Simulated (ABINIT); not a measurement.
**How the form of the self-energy moves the gap of Ag2S (P2_1/c)**

How much does the gap of Ag2S (P2_1/c) depend on the approximation to the self-energy?

Calculated with ABINIT 10.8.3; LDA and many-body steps on it, plane waves.

### Step 1. The structure

The structure is monoclinic, space group P2_1/c (No. 14). Conventional cell: a = 4.231 Å, b = 6.930 Å, c = 8.290 Å, α = 90.00°, β = 110.70°, γ = 90.00°. Nearest to Ag lie 3 S at 2.48 to 3.03 Å. Ag has 4 S at 2.55 to 2.99 Å nearest. Nearest to S lie 7 Ag at 2.48 to 3.03 Å. Farther neighbours and most contacts between anions are not listed.

Coordinates:

```cif
data_structure
_symmetry_space_group_name_H-M 'P2_1/c'
_symmetry_Int_Tables_number 14
_cell_length_a 4.2310
_cell_length_b 6.9300
_cell_length_c 8.2904
_cell_angle_alpha 90.000
_cell_angle_beta 110.698
_cell_angle_gamma 90.000
_cell_volume 227.39
loop_
_atom_site_label
_atom_site_type_symbol
_atom_site_symmetry_multiplicity
_atom_site_Wyckoff_symbol
_atom_site_fract_x
_atom_site_fract_y
_atom_site_fract_z
_atom_site_occupancy
Ag1 Ag 4 e 0.45620 0.98310 0.69250 1
Ag2 Ag 4 e 0.85350 0.67870 0.56380 1
S1 S 4 e 0.23880 0.76200 0.86940 1
```

The cell and positions come from the Crystallography Open Database and are kept as given unless a step says otherwise.

### Step 2. Empty states on the mesh, 2×2×2 mesh, 501 bands

This step: ABINIT 10.8.3; DFT, LDA, plane waves, norm-conserving pseudopotentials.

The sums over transitions need many empty states on a uniform mesh; this step solves for them.

run.abi

```
acell 3*1.0 Angstrom
rprim 
  4.231000000000 0.000000000000 0.000000000000
  0.000000000000 6.930000000000 -0.000000000000
  -2.930223643900 -0.000000000000 7.755264427900
ntypat 2
znucl 47 16
natom 12
typat 1 1 1 1 1 1 1 1 2 2 2 2
xred 
  0.456200000000 0.983100000000 0.692500000000
  0.543800000000 0.483100000000 0.807500000000
  0.543800000000 0.016900000000 0.307500000000
  0.456200000000 0.516900000000 0.192500000000
  0.853500000000 0.678700000000 0.563800000000
  0.146500000000 0.178700000000 0.936200000000
  0.146500000000 0.321300000000 0.436200000000
  0.853500000000 0.821300000000 0.063800000000
  0.238800000000 0.762000000000 0.869400000000
  0.761200000000 0.262000000000 0.630600000000
  0.761200000000 0.238000000000 0.130600000000
  0.238800000000 0.738000000000 0.369400000000
pp_dirpath "pseudos"
pseudos "Ag.upf, S.upf"
ecut 39
ngkpt 2 2 2
nshiftk 1
shiftk 0 0 0
kptopt 1
chksymbreak 0
iscf -2
irdden 1
istwfk *1
nband 501
nbdbuf 44
tolwfr 1e-09
nstep 60
prtvol 0
indata_prefix "in"
outdata_prefix "out"
tmpdata_prefix "tmp"
```

Started as:

```
OMP_NUM_THREADS=2 mpirun -n 8 abinit run.abi > log
```

Numbers of over 12 decimals in the logs are rounded to 6 here.

The log of the run:

```text
.Version 10.8.3 of ABINIT. v10.8.2 released Aug 2026.

 Symmetries : space group P2_1/c (# 14); Bravais mP (primitive monocl.)
[... echo of the input left out ...]
== DATASET  1 ==================================================================
-   mpi_nproc: 8, omp_nthreads: 2 (-1 if OMP is not activated)

--- !DatasetInfo
iteration_state: {dtset: 1, }
dimensions: {natom: 12, nkpt: 8, mband: 501, nsppol: 1, nspinor: 1, nspden: 1, mpw: 17888, }
cutoff_energies: {ecut:  39.0, pawecutdg:  -1.0, }
[...]
3.01839    3.02257    3.02452    3.02891    3.02991    3.03473    3.03978    3.04243
   3.04375    3.04571    3.06017    3.06624    3.07006    3.08073    3.08499    3.09220
   3.09871    3.10490    3.10836    3.11006    3.11750
 prteigrs : prtvol=0 or 1, do not print more k-points.

== END DATASET(S) ==============================================================
================================================================================

 -outvars: echo values of variables after computation  --------
            nband         501
             nkpt           8
          spgroup          14
 [... the other variables as echoed above ...]

 Calculation completed.
```

Wall time 9.4 min (8 MPI ranks of Arm Neoverse V1, shared host); peak memory 2.3 GiB.

This step gave:

```
gap                                                           : 0.5989 eV
k of the valence top                                          : 0, 0, 0
k of the conduction bottom                                    : 0, 0, 0
least direct gap                                              : 0.5989 eV
k points computed                                             : 8
lowest point of the top converged band, above the valence top : 70.9692 eV
```

On this mesh the gap is 0.599 eV.

The density comes from a self-consistent run that is not shown.

### Step 3. Screening, 2×2×2 mesh, 238 bands, screening to 114.3 eV

The RPA dielectric matrix is built and inverted for each q.

This step: RPA screening on LDA, plane waves, norm-conserving pseudopotentials.

run.abi: that of step 2 with these lines changed.

```diff
@@ -30,10 +30,11 @@
 chksymbreak 0
-iscf -2
-irdden 1
 istwfk *1
-nband 501
-nbdbuf 44
-tolwfr 1e-09
-nstep 60
-prtvol 0
+occopt 1
+irdwfk 1
+optdriver 3
+nband 238
+ecuteps 4.2
+inclvkb 2
+awtr 1
+symchi 1
 indata_prefix "in"
@@ -41 +42,2 @@
 tmpdata_prefix "tmp"
+gwmem 10
```

Started as:

```
OMP_NUM_THREADS=1 mpirun -n 16 abinit run.abi > log
```

The log of the run:

```text
.Version 10.8.3 of ABINIT. v10.8.2 released Aug 2026.

 Symmetries : space group P2_1/c (# 14); Bravais mP (primitive monocl.)
[... echo of the input left out ...]
== DATASET  1 ==================================================================
-   mpi_nproc: 16, omp_nthreads: 1 (-1 if OMP is not activated)

--- !DatasetInfo
iteration_state: {dtset: 1, }
dimensions: {natom: 12, nkpt: 8, mband: 238, nsppol: 1, nspinor: 1, nspden: 1, mpw: 17888, }
cutoff_energies: {ecut:  39.0, pawecutdg:  -1.0, }
electrons: {nelect:   1.76000000E+02, charge:   0.00000000E+00, occopt:   1.00000000E+00, tsmear:   1.00000000E-02, }

 SCREENING: Calculation of the susceptibility and dielectric matrices

 Based on a program developped by R.W. Godby, V. Olevano, G. Onida, and L. Reining.
 Incorporated in ABINIT by V. Olevano, G.-M. Rignanese, and M. Torrent.
.Using double precision arithmetic ; gwpc =  8

[... cell and pseudopotentials left out ...]
--------------------------------------------------------------------------------

 ==== K-mesh for the wavefunctions ====
 Number of points in the irreducible wedge :     8
[... list of points left out ...]
 Together with  4 symmetry operations and time-reversal symmetry
 yields     8 points in the full Brillouin Zone.

 ==== Q-mesh for the screening function ====
 Number of points in the irreducible wedge :     8
[... list of points left out ...]
 Together with  4 symmetry operations and time-reversal symmetry
 yields     8 points in the full Brillouin Zone.

 setmesh: FFT mesh size selected  =    27x   50x   60
          total number of points  =        81000

 vcoul_init : cutoff-mode = AUXILIARY_FUNCTION
 q-points for optical limit:   1
     1)      0.000010    0.000020    0.000030

- screening: taking advantage of time-reversal symmetry
- Maximum band index for partially occupied states nbvw = 88
- Remaining bands to be divided among processors   nbcw = 150
- Number of bands treated by each node ~9

 Number of electrons calculated from density =  176.0000; Expected =  176.0000
 average of density, n =  0.114695
 r_s =    1.2768
 omega_plasma =   32.6683 [eV]

 calculating chi0 at frequencies [eV] :
  1    0.000000E+00    0.000000E+00
  2    0.000000E+00    3.266835E+01

--------------------------------------------------------------------------------
  q-point number  1        q = ( 0.000000, 0.000000, 0.000000) [r.l.u.]
--------------------------------------------------------------------------------
[... chi0 elements left out ...]
 For q-point:  0.000010 0.000020 0.000030
  dielectric constant =  30.5308
  dielectric constant without local fields =  32.4189

  Average fulfillment of the sum rule on Im[epsilon] for q-point    1 :     37.57  [%]
[... wings left out ...]
  q-point number  2        q = ( 0.500000, 0.000000, 0.000000) [r.l.u.]
--------------------------------------------------------------------------------
[... chi0 elements left out ...]
  Average fulfillment of the sum rule on Im[epsilon] for q-point    2 :     38.61  [%]

 [... 6 further q-points ...]
```

It took 7.5 min on 16 MPI ranks; peak memory 8.7 GiB.

Numbers from this step:

* ε∞ with local fields, on this mesh, along the program's q direction: 30.53
* the same without local fields: 32.42
* plasma frequency: 32.67 eV
* plane waves in the screening matrix: 631

Local fields lower ε∞ by 6 %. On a Γ-centred mesh this coarse the value itself is usually too large, while a short band sum pulls it down.

### Step 4. G0W0, Godby-Needs plasmon pole

The self-energy is evaluated for the states that the input lists, and the levels follow from it, in one-shot runs by the linearised quasiparticle equation.

This step: G0W0 on LDA, plane waves, norm-conserving pseudopotentials.

run.abi: that of step 3 with these lines changed.

```diff
@@ -33,8 +33,15 @@
 irdwfk 1
-optdriver 3
+optdriver 4
 nband 238
+gwcalctyp 0
+ecutsigx 39
+symsigma 1
+nkptgw 1
+kptgw 
+  0.0000000000 0.0000000000 0.0000000000
+bdgw 
+  87 90
 ecuteps 4.2
-inclvkb 2
-awtr 1
-symchi 1
+irdscr 1
+ppmodel 1
 indata_prefix "in"
```

The log of the run:

```text
.Version 10.8.3 of ABINIT. v10.8.2 released Aug 2026.

 Symmetries : space group P2_1/c (# 14); Bravais mP (primitive monocl.)
[... echo of the input left out ...]
== DATASET  1 ==================================================================
-   mpi_nproc: 16, omp_nthreads: 1 (-1 if OMP is not activated)

--- !DatasetInfo
iteration_state: {dtset: 1, }
dimensions: {natom: 12, nkpt: 8, mband: 238, nsppol: 1, nspinor: 1, nspden: 1, mpw: 17888, }
cutoff_energies: {ecut:  39.0, pawecutdg:  -1.0, }
electrons: {nelect:   1.76000000E+02, charge:   0.00000000E+00, occopt:   1.00000000E+00, tsmear:   1.00000000E-02, }

 SIGMA: Calculation of the GW corrections

 Based on a program developped by R.W. Godby, V. Olevano, G. Onida, and L. Reining.
 Incorporated in ABINIT by V. Olevano, G.-M. Rignanese, and M. Torrent.
.Using double precision arithmetic ; gwpc =  8

[... cell and pseudopotentials left out ...]
--------------------------------------------------------------------------------

 ==== K-mesh for the wavefunctions ====
 Number of points in the irreducible wedge :     8
[... list of points left out ...]
 Together with  4 symmetry operations and time-reversal symmetry
 yields     8 points in the full Brillouin Zone.

 ==== Q-mesh for screening function ====
 Number of points in the irreducible wedge :     8
[... list of points left out ...]
 Together with  4 symmetry operations and time-reversal symmetry
 yields     8 points in the full Brillouin Zone.

 vcoul_init : cutoff-mode = AUXILIARY_FUNCTION
 q-points for optical limit:   1
     1)      0.000010    0.000020    0.000030
 setmesh: FFT mesh size selected  =    48x   80x   90
          total number of points  =       345600

 Number of electrons calculated from density =  176.0000; Expected =  176.0000
 average of density, n =  0.114695
 r_s =    1.2768
 omega_plasma =   32.6683 [eV]

 === KS Band Gaps ===
  >>>> For spin  1
   Minimum direct gap =   0.5989 [eV], located at k-point      :   0.0000  0.0000  0.0000
   Fundamental gap    =   0.5989 [eV], Top of valence bands at :   0.0000  0.0000  0.0000
                                       Bottom of conduction at :   0.0000  0.0000  0.0000
 SIGMA fundamental parameters:
 PLASMON POLE MODEL  1
 number of plane-waves for SigmaX                17831
 number of plane-waves for SigmaC and W            631
 number of plane-waves for wavefunctions         17831
 number of bands                                   238
 number of independent spin polarizations            1
 number of spinorial components                      1
 number of k-points in IBZ                           8
 number of q-points in IBZ                           8
 number of symmetry operations                       4
 number of k-points in BZ                            8
 number of q-points in BZ                            8
 number of frequencies for dSigma/dE                 9
 frequency step for dSigma/dE [eV]                0.25
 number of omega for Sigma on real axis              0
 max omega for Sigma on real axis  [eV]           0.00
 zcut for avoiding poles [eV]                     0.10

 EPSILON^-1 parameters (SCR file):
 dimension of the eps^-1 matrix on file            631
 dimension of the eps^-1 matrix used               631
 number of plane-waves for wavefunctions         17831
 number of bands                                   238
 number of q-points in IBZ                           8
 number of frequencies                               2
 number of real frequencies                          1
 number of imag frequencies                          1

 matrix elements of self-energy operator (all in [eV])

 Perturbative Calculation

--- !SelfEnergy_ee
iteration_state: {dtset: 1, }
kpoint     : [   0.000,    0.000,    0.000, ]
spin       : 1
KS_gap     :    0.599
QP_gap     :    0.961
Delta_QP_KS:    0.363
data: !SigmaeeData |
     Band     E0 <VxcDFT>   SigX SigC(E0)      Z dSigC/dE  Sig(E)    E-E0       E
       87   7.115 -19.201 -22.420   3.585   0.789  -0.268 -18.912   0.289   7.404
       88   7.206 -18.795 -21.350   3.000   0.791  -0.264 -18.443   0.352   7.557
       89   7.805 -18.430 -16.909  -0.625   0.797  -0.255 -17.716   0.714   8.519
       90   8.089 -13.330  -9.422  -2.719   0.817  -0.224 -12.359   0.971   9.060

== END DATASET(S) ==============================================================
================================================================================

 -outvars: echo values of variables after computation  --------
           etotal      0.0000000000E+00
            nband         238
             nkpt           8
          spgroup          14
 [... the other variables as echoed above ...]

 Calculation completed.
```

The job ended after 18 s (16 MPI ranks; peak memory 5.9 GiB).

Numbers from this step:

```
G0W0 gap on the points computed              : 0.9620 eV
starting gap on the mesh                     : 0.5989 eV
k of the valence top                         : 0, 0, 0
k of the conduction bottom                   : 0, 0, 0
Z at the valence top                         : 0.791
Z at the conduction bottom                   : 0.797
least direct G0W0 gap on the computed points : 0.9620 eV
```

The gap on the mesh goes from 0.60 eV to 0.96 eV, a correction of +0.36 eV.

### Step 5. G0W0, von der Linden-Horsch plasmon pole

run.abi: that of step 4 with these lines changed.

```diff
@@ -45,3 +45,3 @@
 irdscr 1
-ppmodel 1
+ppmodel 3
 indata_prefix "in"
```

The log of the run:

```text
.Version 10.8.3 of ABINIT. v10.8.2 released Aug 2026.

 Symmetries : space group P2_1/c (# 14); Bravais mP (primitive monocl.)
[... echo of the input left out ...]
== DATASET  1 ==================================================================
-   mpi_nproc: 16, omp_nthreads: 1 (-1 if OMP is not activated)

--- !DatasetInfo
iteration_state: {dtset: 1, }
dimensions: {natom: 12, nkpt: 8, mband: 238, nsppol: 1, nspinor: 1, nspden: 1, mpw: 17888, }
cutoff_energies: {ecut:  39.0, pawecutdg:  -1.0, }
electrons: {nelect:   1.76000000E+02, charge:   0.00000000E+00, occopt:   1.00000000E+00, tsmear:   1.00000000E-02, }

 SIGMA: Calculation of the GW corrections

 Based on a program developped by R.W. Godby, V. Olevano, G. Onida, and L. Reining.
 Incorporated in ABINIT by V. Olevano, G.-M. Rignanese, and M. Torrent.
.Using double precision arithmetic ; gwpc =  8

[... cell and pseudopotentials left out ...]
--------------------------------------------------------------------------------

 ==== K-mesh for the wavefunctions ====
 Number of points in the irreducible wedge :     8
[... list of points left out ...]
 Together with  4 symmetry operations and time-reversal symmetry
 yields     8 points in the full Brillouin Zone.

 ==== Q-mesh for screening function ====
 Number of points in the irreducible wedge :     8
[... list of points left out ...]
 Together with  4 symmetry operations and time-reversal symmetry
 yields     8 points in the full Brillouin Zone.

 vcoul_init : cutoff-mode = AUXILIARY_FUNCTION
 q-points for optical limit:   1
     1)      0.000010    0.000020    0.000030
 setmesh: FFT mesh size selected  =    48x   80x   90
          total number of points  =       345600

 Number of electrons calculated from density =  176.0000; Expected =  176.0000
[...]
number of k-points in IBZ                           8
 number of q-points in IBZ                           8
 number of symmetry operations                       4
 number of k-points in BZ                            8
 number of q-points in BZ                            8
 number of frequencies for dSigma/dE                 9
 frequency step for dSigma/dE [eV]                0.25
 number of omega for Sigma on real axis              0
 max omega for Sigma on real axis  [eV]           0.00
 zcut for avoiding poles [eV]                     0.10

 EPSILON^-1 parameters (SCR file):
 dimension of the eps^-1 matrix on file            631
 dimension of the eps^-1 matrix used               631
 number of plane-waves for wavefunctions         17831
 number of bands                                   238
 number of q-points in IBZ                           8
 number of frequencies                               2
 number of real frequencies                          1
 number of imag frequencies                          1

 matrix elements of self-energy operator (all in [eV])

 Perturbative Calculation

--- !SelfEnergy_ee
iteration_state: {dtset: 1, }
kpoint     : [   0.000,    0.000,    0.000, ]
spin       : 1
KS_gap     :    0.599
QP_gap     :    0.986
Delta_QP_KS:    0.387
data: !SigmaeeData |
     Band     E0 <VxcDFT>   SigX SigC(E0)      Z dSigC/dE  Sig(E)    E-E0       E
       87   7.115 -19.201 -22.420   3.476   0.858  -0.166 -18.980   0.221   7.336
       88   7.206 -18.795 -21.350   2.882   0.859  -0.164 -18.514   0.280   7.486
       89   7.805 -18.430 -16.909  -0.748   0.863  -0.159 -17.763   0.667   8.472
       90   8.089 -13.330  -9.422  -3.052   0.878  -0.139 -12.578   0.751   8.841

== END DATASET(S) ==============================================================
================================================================================

 -outvars: echo values of variables after computation  --------
           etotal      0.0000000000E+00
            nband         238
             nkpt           8
          spgroup          14
 [... the other variables as echoed above ...]

 Calculation completed.
```

Elapsed: 28 s, on 16 MPI ranks; peak memory 4.4 GiB; 7.3 min of CPU time.

This step gave:

```yaml
g0w0_gap_on_the_points_computed: 0.9860 eV
starting_gap_on_the_mesh: 0.5989 eV
k_of_the_valence_top: 0, 0, 0
k_of_the_conduction_bottom: 0, 0, 0
z_at_the_valence_top: 0.859
z_at_the_conduction_bottom: 0.863
least_direct_g0w0_gap_on_the_computed_points: 0.9860 eV
```

Against G0W0 in ABINIT (2×2×2 mesh, 238 bands, screening to 114.3 eV, Godby-Needs plasmon pole), the gap moves by +0.024 eV.

(Continued in part 2 of 2.)

[Paths, hosts, dates, memory and timing lines, banners, echoed tables and standing remarks are left out of the program output.]

[Logs are printed without paths, hosts, clocks, repeated set-up lines and the standing remarks that a program may print on its own settings, such as how far it seeks lower states.]

[Runs of the session that timed out or met a known fault of the program may be left out.]

[Hosts, paths, dates, database ids (printed as entryN), source tags and the programs' standing remarks are cut or masked in the printed files.]

[G0W0 gaps are taken among the corrected bands and points alone; a level outside them can change the order at an edge.]

[Where the unnamed code stands beside ABINIT at settings called matched, ABINIT's density can come from a denser mesh and the files from another edition; pairs whose starting gaps differed by over 0.03 eV were left out, so agreement reads better than it is.]
